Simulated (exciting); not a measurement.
# Electron–core-hole interaction in the N K spectrum of Li5NCl2

Wanted: the near-edge spectrum and the bound core excitons at the N K edge of Li5NCl2.

Main program and level: exciting sodium; X-ray absorption, core-level Bethe-Salpeter equation, exchange and statically screened direct term, Tamm-Dancoff, all-electron LAPW+lo LDA.

**1. The structure**

It takes space group R-3m (No. 166, trigonal). Conventional cell: a = 3.615 Å, b = 3.615 Å, c = 28.452 Å, α = 90.00°, β = 90.00°, γ = 120.00°. Nearest to Cl lie 6 Li at 2.49 to 2.55 Å. Nearest to N lie 8 Li at 1.91 to 2.10 Å. Nearest to Li lie 3 N at 2.10 Å and 3 Li at 2.13 Å. Nearest to Li lie 1 N at 1.91 Å and 3 Cl at 2.49 Å. Nearest to Li lie 6 Cl at 2.55 Å. Farther neighbours and most contacts between anions are not listed.

As a file:

```
Cl N Li
1.0
     1.80768    1.04366    9.48404
    -1.80768    1.04366    9.48404
     0.00000   -2.08733    9.48404
Cl N Li
2 1 5
Direct
  0.78177 0.78177 0.78177
  0.21823 0.21823 0.21823
  0.00000 0.00000 0.00000
  0.32562 0.32562 0.32562
  0.67438 0.67438 0.67438
  0.06707 0.06707 0.06707
  0.93293 0.93293 0.93293
  0.50000 0.50000 0.50000
```

Differences between curves are given as r.m.s. difference over r.m.s. height.

**2. Ground state**

The species files are the program's own, with muffin-tin radii set in the input.

input.xml reads:

```
<input>
  <title>Li5NCl2</title>
  <structure speciespath="." autormt="false" epslat="1.0e-5">
    <crystal>
      <basevect>3.4160175603 1.9722386581 17.9222318597</basevect>
      <basevect>-3.4160175603 1.9722386581 17.9222318597</basevect>
      <basevect>0.0000000000 -3.9444773161 17.9222318597</basevect>
    </crystal>
    <species speciesfile="Cl.xml" rmt="2.300">
      <atom coord="0.7817746800 0.7817746800 0.7817746800"/>
      <atom coord="0.2182253200 0.2182253200 0.2182253200"/>
    </species>
    <species speciesfile="N.xml" rmt="1.610">
      <atom coord="0.0000000000 0.0000000000 0.0000000000"/>
    </species>
    <species speciesfile="Li.xml" rmt="1.888">
      <atom coord="0.3256157300 0.3256157300 0.3256157300"/>
      <atom coord="0.6743842700 0.6743842700 0.6743842700"/>
      <atom coord="0.0670733400 0.0670733400 0.0670733400"/>
      <atom coord="0.9329266600 0.9329266600 0.9329266600"/>
      <atom coord="0.5000000000 0.5000000000 0.5000000000"/>
    </species>
  </structure>
  <groundstate do="fromscratch" xctype="LDA_PW" ngridk="3 3 3" rgkmax="6.5" gmaxvr="14" nempty="8" swidth="0.001" maxscl="100" epsengy="1e-5"/>
</input>
```

Command:

```
OMP_NUM_THREADS=1 mpirun -n 4 exciting
```

The log of the run:

```text
EXCITING SODIUM started
********************************************************************************
* Ground-state run starting from atomic densities                              *
********************************************************************************
+ Starting initialization                                                      +
 Lattice vectors (cartesian) :
      3.4160175603      1.9722386581     17.9222318597
     -3.4160175603      1.9722386581     17.9222318597
      0.0000000000     -3.9444773161     17.9222318597
 Reciprocal lattice vectors (cartesian) :
      0.9196652529      0.5309689813      0.1168601723
     -0.9196652529      0.5309689813      0.1168601723
      0.0000000000     -1.0619379626      0.1168601723
 Unit cell volume                           :     724.4741660479
 Brillouin zone volume                      :       0.3423865544
 Species :    1 (Cl)
     parameters loaded from                 :    Cl.xml
     name                                   :    chlorine
     nuclear charge                         :     -17.00000000
     electronic charge                      :      17.00000000
     atomic mass                            :   64626.31859000
     muffin-tin radius                      :       2.30000000
     # of radial points in muffin-tin       :     300
     atomic positions (lattice) :
       1 :   0.78177468  0.78177468  0.78177468
       2 :   0.21822532  0.21822532  0.21822532
 Species :    2 (N)
     parameters loaded from                 :    N.xml
     name                                   :    nitrogen
     nuclear charge                         :      -7.00000000
     electronic charge                      :       7.00000000
     atomic mass                            :   25532.72506000
     muffin-tin radius                      :       1.61000000
     # of radial points in muffin-tin       :     250
     atomic positions (lattice) :
       1 :   0.00000000  0.00000000  0.00000000
 Species :    3 (Li)
     parameters loaded from                 :    Li.xml
     name                                   :    lithium
     nuclear charge                         :      -3.00000000
     electronic charge                      :       3.00000000
     atomic mass                            :   12652.66897000
     muffin-tin radius                      :       1.88800000
     # of radial points in muffin-tin       :     250
     atomic positions (lattice) :
       1 :   0.32561573  0.32561573  0.32561573
       2 :   0.67438427  0.67438427  0.67438427
       3 :   0.06707334  0.06707334  0.06707334
       4 :   0.93292666  0.93292666  0.93292666
       5 :   0.50000000  0.50000000  0.50000000
 Total number of atoms per unit cell        :       8
 Spin treatment                             :    spin-unpolarised
 Number of Bravais lattice symmetries       :      12
 Number of crystal symmetries               :      12
 k-point grid                               :       3    3    3
 Total number of k-points                   :       6
 k-point set is reduced with crystal symmetries
 R^MT_min * |G+k|_max (rgkmax)              :       6.50000000
 Species with R^MT_min                      :       2 (N)
 Maximum |G+k| for APW functions            :       4.03726708
 Maximum |G| for potential and density      :      14.00000000
 G-vector grid sizes                        :      90    90    90
 Total number of G-vectors                  :   33613
 Maximum angular momentum used for
     APW functions                          :       8
     computing H and O matrix elements      :       8
     potential and density                  :       8
     inner part of muffin-tin               :       2
 Total nuclear charge                       :     -56.00000000
 Total electronic charge                    :      56.00000000
 Total core charge                          :      22.00000000
 Total valence charge                       :      34.00000000
 Number of empty states                     :       8
 Total number of valence states             :      26
 Maximum Hamiltonian size                   :     843
 Maximum number of plane-waves              :     821
 Total number of local-orbitals             :      22
 Exchange-correlation type                  :       3
     Perdew-Wang, Phys. Rev. B 45, 13244 (1992)
 Smearing scheme                            :    Gaussian
 Smearing width                             :       0.00100000
 Using multisecant Broyden potential mixing
+ Ending initialization                                                        +
********************************************************************************
* Groundstate module started                                                   *
********************************************************************************
 Output level for this task is set to normal
+ Self-consistent loop started                                                 +
 Density and potential initialised from atomic data
+ SCF iteration number :    1                                                  +
 Total energy                               :     -1015.28257226
 _______________________________________________________________
 Fermi energy                               :         0.06659803
 Kinetic energy                             :      1013.90168638
 Coulomb energy                             :     -1959.57328398
 Exchange energy                            :       -65.54835750
 Correlation energy                         :        -4.06261716
 DOS at Fermi energy (states/Ha/cell)       :         0.00000000
 Electron charges :
     core                                   :        22.00000000
     core leakage                           :         0.00001665
     valence                                :        34.00000000
     interstitial                           :         6.35336604
     charge in muffin-tin spheres :
                  atom     1    Cl          :        15.87915864
                  atom     2    Cl          :        15.87915864
                  atom     3     N          :         6.92318905
                  atom     4    Li          :         2.21645633
                  atom     5    Li          :         2.21645633
                  atom     6    Li          :         2.20859278
                  atom     7    Li          :         2.20859278
                  atom     8    Li          :         2.11502942
     total charge in muffin-tins            :        49.64663396
     total charge                           :        56.00000000
 Estimated fundamental gap                  :         0.12198295
        valence-band maximum at    1      0.0000  0.0000  0.0000
     conduction-band minimum at    1      0.0000  0.0000  0.0000
[... further iterations ...]
| Convergence targets achieved. Performing final SCF iteration                 +
 Total energy                               :     -1012.19296057
 _______________________________________________________________
 Fermi energy                               :         0.13867569
 Kinetic energy                             :      1015.05544208
 Coulomb energy                             :     -1958.12158071
 Exchange energy                            :       -65.08782855
 Correlation energy                         :        -4.03899338
 DOS at Fermi energy (states/Ha/cell)       :         0.00000000
 Electron charges :
     core                                   :        22.00000000
     core leakage                           :         0.00001669
     valence                                :        34.00000000
     interstitial                           :         6.94873978
     charge in muffin-tin spheres :
                  atom     1    Cl          :        15.95635469
                  atom     2    Cl          :        15.95635469
                  atom     3     N          :         5.86971157
                  atom     4    Li          :         2.31295006
                  atom     5    Li          :         2.31295006
                  atom     6    Li          :         2.25080340
                  atom     7    Li          :         2.25080340
                  atom     8    Li          :         2.14133235
     total charge in muffin-tins            :        49.05126022
     total charge                           :        56.00000000
 Estimated fundamental gap                  :         0.07623601
        valence-band maximum at    5      0.3333  0.3333  0.3333
     conduction-band minimum at    1      0.0000  0.0000  0.0000
+ Self-consistent loop stopped                                                 +
 STATE.OUT is written
********************************************************************************
* Groundstate module stopped                                                   *
********************************************************************************
 Total time spent (seconds)                 :        63.40
- CAUTION! Warnings have been written in file WARNING.OUT !                    -
| EXCITING SODIUM stopped                                                      =
```

Run time: 64 s. Hardware: 4 MPI ranks of Arm Neoverse V2, shared host.

The warnings file holds hints only, no warning.

The mesh shows a gap of 2.07 eV. Core levels (Dirac, from the valence top):

```csv
atom,level,energy (eV)
Cl,1s1/2,-2736.6
Cl,2s1/2,-246.7
Cl,2p1/2,-187.7
Cl,2p3/2,-186.0
N,1s1/2,-370.8
```

**3. A richer basis for the empty states**

Each species file gets more local orbitals, built from u and its energy derivative at 0.15 Ha and u at 0.9 Ha.

input.xml is that of step 2.

SPECIES.xml, added lines reads:

```
<lo l="L">  <!-- L = 0, 1, 2 -->
  <wf matchingOrder="0" trialEnergy="0.1500" searchE="false"/>
  <wf matchingOrder="1" trialEnergy="0.1500" searchE="false"/>
  <wf matchingOrder="0" trialEnergy="0.9000" searchE="false"/>
</lo>
```

Command:

```
OMP_NUM_THREADS=1 mpirun -n 4 exciting
```

The log of the run:

```text
EXCITING SODIUM started
********************************************************************************
* Ground-state run starting from atomic densities                              *
********************************************************************************
+ Starting initialization                                                      +
[... lattice and species ...]
 Spin treatment                             :    spin-unpolarised
 Number of Bravais lattice symmetries       :      12
[...]
+ Self-consistent loop stopped                                                 +
 STATE.OUT is written
********************************************************************************
* Groundstate module stopped                                                   *
********************************************************************************
 Total time spent (seconds)                 :        65.73
- CAUTION! Warnings have been written in file WARNING.OUT !                    -
| EXCITING SODIUM stopped                                                      =
[key lines of the parts left out:]
Total energy                               :     -1012.19449964
Fermi energy                               :         0.13827054
```

The job ended after 68 s (4 MPI ranks).

Against the first ground state the total energy moves by -5 meV an atom and the gap by -0.04 eV.

(Continued in part 2 of 3.)

[Banner, clock and machine lines of the logs are left out without a mark of their own.]

[Logs are printed without paths, hosts, clocks, repeated set-up lines and the standing remarks that a program may print on its own settings, such as how far it seeks lower states.]

[Hosts, paths, dates, database ids (printed as entryN), source tags and the programs' standing remarks are cut or masked in the printed files.]
